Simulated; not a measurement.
# Effective band structure of Mg with Al on a Mg site, part 2 of 2

Wanted: the spectral function A(k,E) of Mg with Al on a Mg site along the parent's path.

DFT, r2SCAN, plane-wave PAW, default files, scalar-relativistic.

So far. Step 2 (The host crystal): At the Fermi level the DOS is 0.65 states/eV a cell.

**4. Unfolding onto the small cell**

The supercell folds the bands of 8 small cells together. Projecting each state on the small cell's wave vectors undoes that and gives the initial-state part of what angle-resolved photoemission maps, without matrix elements.

input.yaml

```yaml
crystal:
  lattice:
    - [-4.81395, 2.7793353284, 5.2103]
    - [-4.81395, 2.7793353284, -5.2103]
    - [-3.2093, -5.5586706568, -5.2103]
  atoms:
    - { symbol: Mg, position: [0.7877683563, 0.5442833838, 0.4978011884] }
    - { symbol: Mg, position: [0.2920845722, 0.0399671679, 0.4978011884] }
    - { symbol: Mg, position: [0.4161845712, 0.4235937706, 0.25] }
    - { symbol: Mg, position: [0.9235937706, 0.9161845712, 0.25] }
    - { symbol: Mg, position: [0.0442833838, 0.2877683563, 0.0021988116] }
    - { symbol: Mg, position: [0.5399671679, 0.7920845722, 0.0021988116] }
    - { symbol: Mg, position: [0.6650937385, 0.1650937385, 0.75] }
    - { symbol: Mg, position: [0.1650937385, 0.6650937385, 0.75] }
    - { symbol: Mg, position: [0.7037333786, 0.9577832329, 0.4959501456] }
    - { symbol: Mg, position: [0.2109926795, 0.4610505525, 0.499942127] }
    - { symbol: Al, position: [0.333487994, 0.833487994, 0.25] }
    - { symbol: Mg, position: [0.8339161335, 0.3339161335, 0.25] }
    - { symbol: Mg, position: [0.9610505525, 0.7109926795, 5.7873e-05] }
    - { symbol: Mg, position: [0.4577832329, 0.2037333786, 0.0040498544] }
    - { symbol: Mg, position: [0.5800199188, 0.5849468112, 0.7450731075] }
    - { symbol: Mg, position: [0.0849468112, 0.0800199188, 0.7549268925] }
kpoints:
  mp_grid: { grid: [6, 6, 6] }
scf:
  occupations: { method: fermi_dirac, width: 0.05 }
  n_extra_bands: 19
hamiltonian:
  xc: r2scan
  pseudopotentials: { kind: paw }
output:
  forces: true
  stress: true
  dos:
    projected: true
    de: 0.05
    e_range: [-30, 12]
    method: { smearing: { sigma: 0.1, scheme: gaussian } }
  eigenstates:
    kpoints:
      - [0.0, 0.0, 0.0]
      - [-0.05, -0.05, -0.1]
      - [-0.1, -0.1, -0.2]
      - [-0.15, -0.15, -0.3]
      - [-0.2, -0.2, -0.4]
      - [-0.25, -0.25, -0.5]
      # [... 38 more points ...]
      - [0.41666667, 0.41666667, 0.22222333]
      - [0.5, -0.5, 0.166668]
    e_range: [-9.0, 4.0]
    unfold: { supercell_matrix: [[-1, 1, 1], [-1, 1, -1], [-2, -2, -1]] }
```

Started as:

```bash
dft run input.yaml --threads 4 --pin off --max-ram 12288MiB --backend cpu --events-out ev --progress --plain --runs-dir out
```

Numbers of over 12 decimals in the logs are rounded to 6 here.

The program printed:

```text
[...]
Crystal: 16 atoms, lattice volume = 371.795 Å³
Basis set: ecut = 500 eV, 9445 PW (Γ), exchange–correlation on 240×240×256 points (64 copies of the dense FFT grid, shifted against one another)
Bands: 96, of which v1, the nominal top of the filled ones, is band 77 counted from 1 (76 counted from 0)
Symmetry: 4 space group operations
[...]
k-points: 46 of 216 (time reversal used)
[...]
SCF iter   1: F=—  HF=-29436.202318 eV  |F-HF|=—  |Δ(HF+E_count)|=         —  Δρ=7.10e-3  dr2=6.73e-2  dr2_τ=5.88e-3  ethr=1.77e-3  ⟨swp⟩=7.5  Hψ=17804  notcnv=0  defer=175
[...]
SCF iter   7: F=-29436.267578 eV  HF=-29436.267578 eV  |F-HF|=3.09e-9  |Δ(HF+E_count)|=   3.02e-8  Δρ=1.77e-6  dr2=1.88e-8  dr2_τ=7.26e-11  ethr=6.54e-11  ⟨swp⟩=12.1  Hψ=19491  notcnv=0
SCF 1 converged in 7 iterations: F = -29436.267578 eV  dr2 = 1.88e-8
[...]
NSCF: frozen V_eff on 46 k-points
SCF converged after 7 iterations
Free energy (F): -29436.267578 eV
[...]
Internal energy: -29436.217758 eV  (E = F + TS)
E sigma→0 (E₀):  -29436.242668 eV
Entropy (-TS):   -0.049820 eV (-3.114 meV/atom)
Fermi energy:    5.561107 eV
[...]
--- Forces (eV/Å), atoms counted from 1 ---
  atom   1  Mg     0.00165551     0.00268130     0.00039292
  atom   2  Mg     0.00165551     0.00268130    -0.00039292
  atom   3  Mg    -0.01564472     0.00903248    -0.01162417
  atom   4  Mg    -0.01564472     0.00903248     0.01162417
  atom   5  Mg    -0.00149432    -0.00277436    -0.00039292
  atom   6  Mg    -0.00149432    -0.00277436     0.00039292
  atom   7  Mg     0.01253637    -0.00723788     0.00000000
  atom   8  Mg     0.01253637    -0.00723788    -0.00000000
  atom   9  Mg     0.00529401     0.00179736    -0.00000000
  atom  10  Mg    -0.00061500    -0.00748014     0.00000000
  atom  11  Al    -0.00119879     0.00069212    -0.00000000
  atom  12  Mg    -0.00047335     0.00027329    -0.00000000
  atom  13  Mg     0.00617049     0.00427268     0.00000000
  atom  14  Mg     0.00109044    -0.00548343    -0.00000000
  atom  15  Mg    -0.00078323     0.00369245     0.00000000
  atom  16  Mg    -0.00358937    -0.00116793    -0.00000000
  max |Σ_I F_I| component: 8.91e-7 eV/Å
--- Stress (GPa, compression-positive) ---
       -1.899049       0.105297      -0.000000
        0.105297      -1.777463      -0.000000
       -0.000000      -0.000000      -2.021671
  P = ⅓ Tr σ = -1.8994 GPa (-18.994 kbar)
--- Band table (eV; the first three rows and the last of 46) ---
  k-point 0: bands = [... 73 lower, 3.5157, 4.2010, 6.2814, 6.4475, 6.6189, 6.8059, 6.9588, 7.2274, ... 15 higher]
  k-point 1: bands = [... 73 lower, 3.6180, 4.3035, 5.5393, 5.5974, 6.0004, 6.3430, 7.1956, 7.4899, ... 15 higher]
  k-point 2: bands = [... 73 lower, 4.5090, 4.6306, 4.7539, 4.8570, 5.1123, 5.4856, 5.9881, 6.0483, ... 15 higher]
  k-point 45: bands = [... 73 lower, 5.0806, 5.2897, 5.7310, 5.7550, 5.7767, 5.9785, 6.0455, 6.0705, ... 15 higher]
```

The job ended after 87 s (4 threads of Intel Xeon Platinum 8488C (Sapphire Rapids), shared host; peak memory 3.1 GiB; 5.7 min of CPU time).

This step gave:

```yaml
pressure: -1.899 GPa
share_of_occupied_states_in_no_projected_shell: 0.2307 of the occupied states in the window
dos_at_the_fermi_level: 6.057 states/eV/cell
```

A(k,E), total over k along the path and E. Zero: Fermi level.

Values in eV⁻¹, 12 rows by 16 columns, each cell a mean:
```
0.01 0.09 0.16 1.49 2.06 0.55 0.74 0.21 0.01 0.11 0.16 0.01 0.46 0.03 0.06 0.55
0.02 0.03 0.58 0.85 0.62 0.11 0.69 0.10 0.02 0.09 0.02 0.01 0.50 0.08 0.05 0.84
0.03 0.06 0.54 0.21 0.25 0.19 1.06 0.17 0.03 0.24 0.01 0.01 0.15 0.48 0.12 0.83
0.06 0.37 1.04 0.11 0.09 0.69 0.78 0.75 0.09 0.25 0.01 0.01 0.04 0.81 1.10 2.17
0.66 0.97 0.34 0.25 0.21 1.21 0.12 0.69 0.76 0.19 0.01 0.01 0.03 0.86 1.82 0.88
0.94 0.38 0.06 0.70 1.27 0.54 0.15 0.18 0.83 0.23 0.02 0.02 0.07 0.88 0.49 0.12
0.11 0.06 0.05 0.64 0.29 0.09 0.28 0.04 0.10 0.30 0.02 0.03 0.43 0.49 0.08 0.04
0.05 0.04 0.24 0.17 0.05 0.03 0.31 0.06 0.04 0.28 0.05 0.15 0.84 0.06 0.03 0.03
0.07 0.06 0.41 0.04 0.03 0.02 0.20 0.21 0.06 0.19 0.43 0.87 0.40 0.03 0.02 0.01
0.05 0.30 0.19 0.02 0.02 0.01 0.04 0.41 0.08 0.12 0.95 0.63 0.06 0.02 0.01 0.01
0.56 0.50 0.06 0.02 0.01 0.01 0.01 0.23 0.59 0.60 0.34 0.12 0.03 0.01 0.01 0.01
0.25 0.05 0.01 0.01 0.01 0.00 0.01 0.03 0.18 0.18 0.03 0.02 0.01 0.01 0.01 0.01
```
Columns: k along the path (Å⁻¹) from 0 to 5.47 (not evenly spaced); rows upwards: E (eV) from -8.7 to 3.7.

Peaks of A(k,E) at the labelled points: for each region the eleven nearest the zero at most, each over 6 % of that point's highest, less those above the energy where the solved bands run out; weight and spread sum the levels within three half widths or 0.3 eV, so near peaks share levels. Peaks of the spectral function:

```csv
point,weight on,E (eV),A (1/eV),weight near the peak,rms spread of levels (eV)
Γ,total,-7.66,1.518,0.952,0
Γ,total,-4.94,0.128,0.067,0
Γ,total,-2.04,1.681,0.983,0.025
Γ,total,-1.36,1.649,0.958,0
M,total,-2.56,2.139,1.928,0.156
M,total,3.02,2.4,2.479,0.25
M,total,3.36,2.176,3.169,0.383
K,total,-0.82,3.485,2.752,0.115
A,total,-6.62,1.162,0.644,0
A,total,-5.94,1.735,1.333,0.219
A,total,-5.48,0.795,1.334,0.219
L,total,-1.28,2.299,2.189,0.253
L,total,-0.44,2.766,1.891,0.186
H,total,0.1,3.312,3.839,0.249
H,total,0.44,3.247,3.839,0.249
H,total,1.44,1.918,1.842,0.189
H,total,1.78,1.985,1.842,0.189
```

The DOS has structure finer than the step of the table below, so its rows give means over 0.5 eV, whole bins alone (the curve runs from -9.38 to 3.62 eV). Peaks (eV: height): total -1.18: 8.80, 0.53: 9.57, 1.93: 8.79, 2.92: 10.0; Mg 3s -4.47: 3.83, -3.98: 3.80, -3.27: 4.36, -2.27: 4.13; Mg 3p* -0.28: 4.46, 0.53: 5.43, 1.82: 6.47, 2.92: 8.24; Al 3p -3.38: 0.774, -2.27: 1.09, -1.18: 1.10, 0.53: 0.674; Al 3s -6.88: 1.01, -5.67: 0.405, -5.28: 0.497.

* holds the states left over by the projection beside any projected weight of its own. The DOS by E, zero at the Fermi level; means over each step; values in states/eV/cell:

```csv
E (eV),total,Mg 3s,Mg 3p*,Al 3p,Al 3s
-8.5,0,0,0,0,0
-8.0,0.00805,0.00676,1.4e-5,1.1e-5,0.00126
-7.5,0.947,0.768,0.00241,0.00473,0.172
-7.0,2.65,1.87,0.0152,0.0142,0.757
-6.5,1.01,0.792,0.00673,0.0418,0.171
-6.0,3.10,2.59,0.0294,0.208,0.276
-5.5,3.22,2.61,0.0537,0.228,0.319
-5.0,3.70,3.05,0.0940,0.287,0.262
-4.5,4.14,3.33,0.165,0.436,0.204
-4.0,4.30,3.31,0.260,0.522,0.205
-3.5,5.13,3.78,0.484,0.661,0.205
-3.0,4.81,3.32,0.658,0.663,0.169
-2.5,5.88,3.63,1.24,0.842,0.167
-2.0,5.96,3.21,1.69,0.924,0.133
-1.5,6.15,2.59,2.59,0.876,0.0952
-1.0,6.57,2.35,3.35,0.768,0.109
-0.5,5.63,1.89,3.14,0.500,0.100
0.0,6.14,2.34,3.24,0.453,0.108
0.5,7.75,2.67,4.45,0.541,0.0899
1.0,6.53,1.55,4.57,0.381,0.0398
1.5,7.18,1.38,5.35,0.408,0.0470
2.0,8.01,1.63,5.96,0.351,0.0665
2.5,6.70,1.28,5.12,0.263,0.0353
3.0,8.63,1.30,6.99,0.305,0.0372
```

This run's widths, added to any smearing of the DOS itself: Gaussian 0.35 eV, Lorentzian 0.1 eV plus 0.08 an eV of depth. The intensity by binding energy, zero at the Fermi level; values in % of the maximum within 13 eV:

```csv
binding energy (eV),21.2 eV,100 eV,400 eV,1486.7 eV,5414.7 eV
-1.0,2.39,2.50,2.43,2.36,2.31
-0.5,4.41,4.82,4.52,4.28,4.17
0.0,36.0,41.9,37.5,34.2,32.9
0.5,61.5,75.7,65.7,58.3,55.6
1.0,73.7,89.7,78.7,70.2,67.0
1.5,80.9,92.9,84.8,77.9,75.0
2.0,91.3,95.2,92.7,89.6,87.6
2.5,98.0,95.4,97.2,97.2,96.1
3.0,94.6,87.6,92.4,94.6,94.3
3.5,97.6,87.3,94.3,98.2,98.3
4.0,91.1,79.5,87.5,92.3,92.8
4.5,87.0,74.1,83.0,88.5,89.4
5.0,79.4,66.3,75.6,81.7,82.9
5.5,72.3,60.0,69.1,75.4,76.8
6.0,62.0,51.1,59.3,65.0,66.4
6.5,44.7,37.1,43.7,48.6,50.0
7.0,45.3,37.8,45.3,51.1,53.1
7.5,26.8,22.1,26.5,29.8,30.9
8.0,10.6,8.74,10.4,11.6,12.0
8.5,5.16,4.31,5.05,5.61,5.77
9.0,3.22,2.71,3.15,3.47,3.57
```

Maxima picked by a test of local sharpness, so broad peaks and shoulders can be missing; peaks within 0.45 eV of a curve's cut are left out. Valence peaks, by row:

```csv
photon energy (eV),binding energy (eV),height (% of the maximum within 13 eV),main shell,its share (%)
21.2,6.9,46.17,Mg 3s,71.77
21.2,3.3,99.54,Mg 3s,90.03
21.2,2.3,100,Mg 3s,88.45
21.2,1.3,83.66,Mg 3s,83.45
21.2,0.35,62.51,Mg 3s,80.55
100,6.9,38.6,Mg 3s,62.2
100,3.3,90.13,Mg 3s,72.05
100,2.25,100,Mg 3s,63.75
100,1.25,99.2,Mg 3s,50.7
100,0.35,77.26,Mg 3s,47.22
400,6.9,46.12,Mg 3s,63.09
400,3.3,96.56,Mg 3s,81.5
400,2.3,100,Mg 3s,77.68
400,1.3,88.47,Mg 3s,69.3
400,0.35,66.72,Mg 3s,66.27
1487,6.9,52.05,Mg 3s,62.3
1487,3.35,100,Mg 3s,87.72
1487,2.35,98.85,Mg 3s,87.67
1487,1.3,80.07,Mg 3s,85.33
1487,0.35,58.91,Mg 3s,83.64
5415,6.9,54.07,Mg 3s,60.92
5415,3.35,100,Mg 3s,89.12
5415,2.35,97.47,Mg 3s,90.34
5415,1.3,76.71,Mg 3s,90.48
5415,0.35,56.07,Mg 3s,89.28
```

Shapes are the site's partial DOS without matrix elements, which overweights lines from ligand s bands. Intensity against emission energy less the core level's binding energy, zero at the Fermi level; read off at these points; values in % of the unpolarised maximum:

```csv
emission energy less the core level's binding energy (eV),"Mg L2,3",Al K-beta,"Al K-beta, E along x","Al K-beta, E along y","Al K-beta, E along z","Al L2,3"
-9.00,2.25,1.64,1.63,1.63,1.64,3.70
-8.50,3.61,2.10,2.09,2.09,2.10,6.42
-8.00,7.61,2.86,2.85,2.85,2.87,14.7
-7.50,21.4,4.26,4.25,4.24,4.28,46.4
-7.00,36.4,6.81,6.79,6.79,6.86,97.8
-6.50,36.4,12.4,12.3,12.5,12.4,62.3
-6.00,58.7,21.4,21.3,21.3,21.5,59.0
-5.50,68.0,28.6,28.6,28.1,29.1,64.4
-5.00,76.8,36.9,36.8,36.6,37.2,55.9
-4.50,86.1,48.9,48.6,49.9,48.3,48.3
-4.00,89.6,60.3,60.4,60.8,59.6,46.8
-3.50,97.1,71.8,71.9,71.4,72.1,45.1
-3.38,99.7,74.5,74.3,73.5,75.6,45.0
-3.00,92.2,80.0,79.3,79.8,80.8,39.2
-2.50,96.3,92.2,91.9,90.9,93.6,37.1
-2.28,99.1,98.1,97.1,95.7,101,36.8
-2.08,93.0,100.0,97.7,97.9,104,33.1
-2.00,88.3,99.8,97.3,98.1,104,31.0
-1.50,74.4,98.8,101,96.9,98.0,24.0
-1.38,77.3,98.7,102,97.5,96.3,25.0
-1.00,65.6,85.2,87.3,87.6,80.5,25.4
-0.50,53.5,61.3,62.1,62.3,59.0,23.8
0.00,32.7,33.5,32.7,34.2,31.2,11.1
0.50,1.80,10.4,10.3,10.5,9.90,1.01
1.00,1.24,5.47,5.46,5.51,5.30,0.743
```

Sums over each group's atoms; left-over states aren't shared out by site. Site centres, by row:

```csv
group,element,shell,occupied states,centre of occupied part (eV),centre up to the window's top (eV)
Mg1,Mg,3s,5.272,-3.584,-2.34
Mg3,Mg,3s,2.646,-3.594,-2.363
Mg7,Mg,3s,2.819,-3.564,-2.523
Mg9,Mg,3s,2.639,-3.57,-2.348
Mg10,Mg,3s,2.658,-3.56,-2.358
Al11,Al,3s,1.694,-4.835,-4.163
Al11,Al,3p,3.594,-2.641,-1.463
Mg12,Mg,3s,1.388,-3.587,-2.488
Mg15,Mg,3s,2.666,-3.523,-2.34
```

Broadened DOS, unweighted empty DOS against E, zero at the Fermi level; read off at these points:

E (eV), broadened DOS, unweighted empty DOS (states/eV/cell) and a bar:
```
    -0.93       0.00 
    -0.82       0.00 
    -0.62       0.01 
    -0.53       0.05 
    -0.42       0.16 #
    -0.23       1.00 ####
    -0.12       1.90 #######
    -0.03       3.08 ###########
     0.17       5.52 ###################
     0.28       6.44 #######################
     0.38       7.10 #########################
     0.57       7.64 ###########################
     0.68       7.54 ###########################
     0.78       7.28 ##########################
     0.97       6.77 ########################
     1.07       6.66 ########################
     1.27       6.76 ########################
     1.38       6.94 #########################
     1.48       7.16 #########################
     1.68       7.66 ###########################
     1.77       7.88 ############################
     1.88       7.98 ############################
     2.08       7.61 ###########################
     2.17       7.25 ##########################
     2.27       6.94 #########################
     2.48       6.90 ########################
     2.58       7.21 #########################
     2.67       7.66 ###########################
     2.88       8.44 ##############################
     2.98       8.50 ##############################
```

Recipe: projected DOS times atomic cross section and asymmetry factor (linear light, 10° from the polarisation), occupied states only, Fermi edge at 77 K, a Lorentzian width of 0.1 eV growing by 0.08 eV per eV of binding energy, and a resolution of 0.35 eV. Curves are cut 10 eV under the photon energy, above any shell that the free atom's threshold puts out of reach, or at the lower edge of the window: 9.4 eV at 21.2 eV, 9.4 eV at 100 eV, 9.4 eV at 400 eV, 9.4 eV at 1486.7 eV and 9.4 eV at 5414.7 eV. A star in tables and legends marks shells that hold the states left over by the projection (23.1 % of the filled ones), a stand-in for orbitals that the files don't project on. Matrix elements of the solid and inelastic losses aren't modelled, nor non-dipole terms, which matter above 3 keV.

Share of each shell in the spectrum's area (%), by photon energy:

```csv
shell,21.2 eV,100 eV,400 eV,1486.7 eV,5414.7 eV
Mg 3s,85.7,65.0,75.9,83.0,84.5
Mg 3p*,3.0,11.6,5.3,1.4,0.3
Al 3s,9.0,9.9,11.6,13.5,14.6
Al 3p,2.3,13.5,7.2,2.1,0.5
```

States with weight above 0.08 nearest the zero at Γ of the zone, within the window kept, -7.7 to 3.9 eV (levels that the program groups as degenerate share a row):

```csv
E (eV),"weight, total"
-7.65,0.95
-2.04,0.98
-1.36,0.96
```

States with weight above 0.08 nearest the zero at M of the zone, within the window kept, -7.7 to 3.9 eV (levels that the program groups as degenerate share a row):

```csv
E (eV),"weight, total"
-2.65,0.46
-2.59,0.49
-2.43,0.49
-2.25,0.50
2.38,0.43
2.71,0.26
2.81,0.27
3.01,0.49
3.03,0.47
3.37,0.44
```

States with weight above 0.08 nearest the zero at K of the zone, within the window kept, -7.7 to 3.9 eV (levels that the program groups as degenerate share a row):

```csv
E (eV),"weight, total"
-1.05,0.29
-0.93,0.83
-0.81,0.80
-0.70,0.83
-0.07,0.15
```

States with weight above 0.08 nearest the zero at A of the zone, within the window kept, -7.7 to 3.9 eV (levels that the program groups as degenerate share a row):

```csv
E (eV),"weight, total"
-6.64,0.64
-5.95,1.00
-5.45,0.34
```

The largest force component on a free atom is 0.016 eV/Å, so the atoms are at rest for these settings too. At the Fermi level the DOS is 6.06 states/eV a cell.

**5. Outcome**

```
least gap of the main run, on its meshes and path                                                       : under 0.05 eV or none
weight of the stored levels near the edges (6 eV each way at most) held by levels of under half a state : 31 %, in 7.3 levels a point
strongest listed peak within 13 eV of the zero, at 1486.7 eV                                            : 3.4 eV binding, mostly Mg 3s
strongest listed peak within 13 eV of the zero, at 21.2 eV                                              : 2.3 eV binding, mostly Mg 3s
```

In Mg with Al on a Mg site, 51 % of the unfolded weight of the stored levels near the edges (6 eV each way at most) lies in levels of weight 0.8 or more, which follow one band of the small cell, and 31 % in levels under 0.5; close or degenerate levels can share a band's weight without a visible splitting, and the cell has no clear gap on its mesh. At 21.2 eV the valence spectrum has its highest listed peaks within 8.95 eV at 0.3 eV (Mg 3s), 1.3 eV (Mg 3s), 2.3 eV (Mg 3s), 3.3 eV (Mg 3s) and 6.9 eV (Mg 3s). At 1486.7 eV the valence spectrum has its highest listed peaks within 8.95 eV at 0.3 eV (Mg 3s), 1.3 eV (Mg 3s), 2.4 eV (Mg 3s), 3.4 eV (Mg 3s) and 6.9 eV (Mg 3s). The shell named is the one with most of the intensity, cross sections included, not always the one with most states there. Point labels of the unfolded spectra are those of the small cell's ideal zone; band tables of other cells use their own zones, and a strained cell shifts the points a little. One cell of 16 atoms and one direction of each star were sampled; over many such cells the split levels would merge into broadened bands.

[Logs are printed without paths, hosts, clocks, repeated set-up lines and the standing remarks that a program may print on its own settings, such as how far it seeks lower states.]

[Hosts, paths, dates, database ids (printed as entryN), source tags and the programs' standing remarks are cut or masked in the printed files.]

[Maps of the electrostatic potential energy from the program leave out the sawtooth potential of an applied field or a dipole correction, so their vacuum need not be flat; work functions include it.]
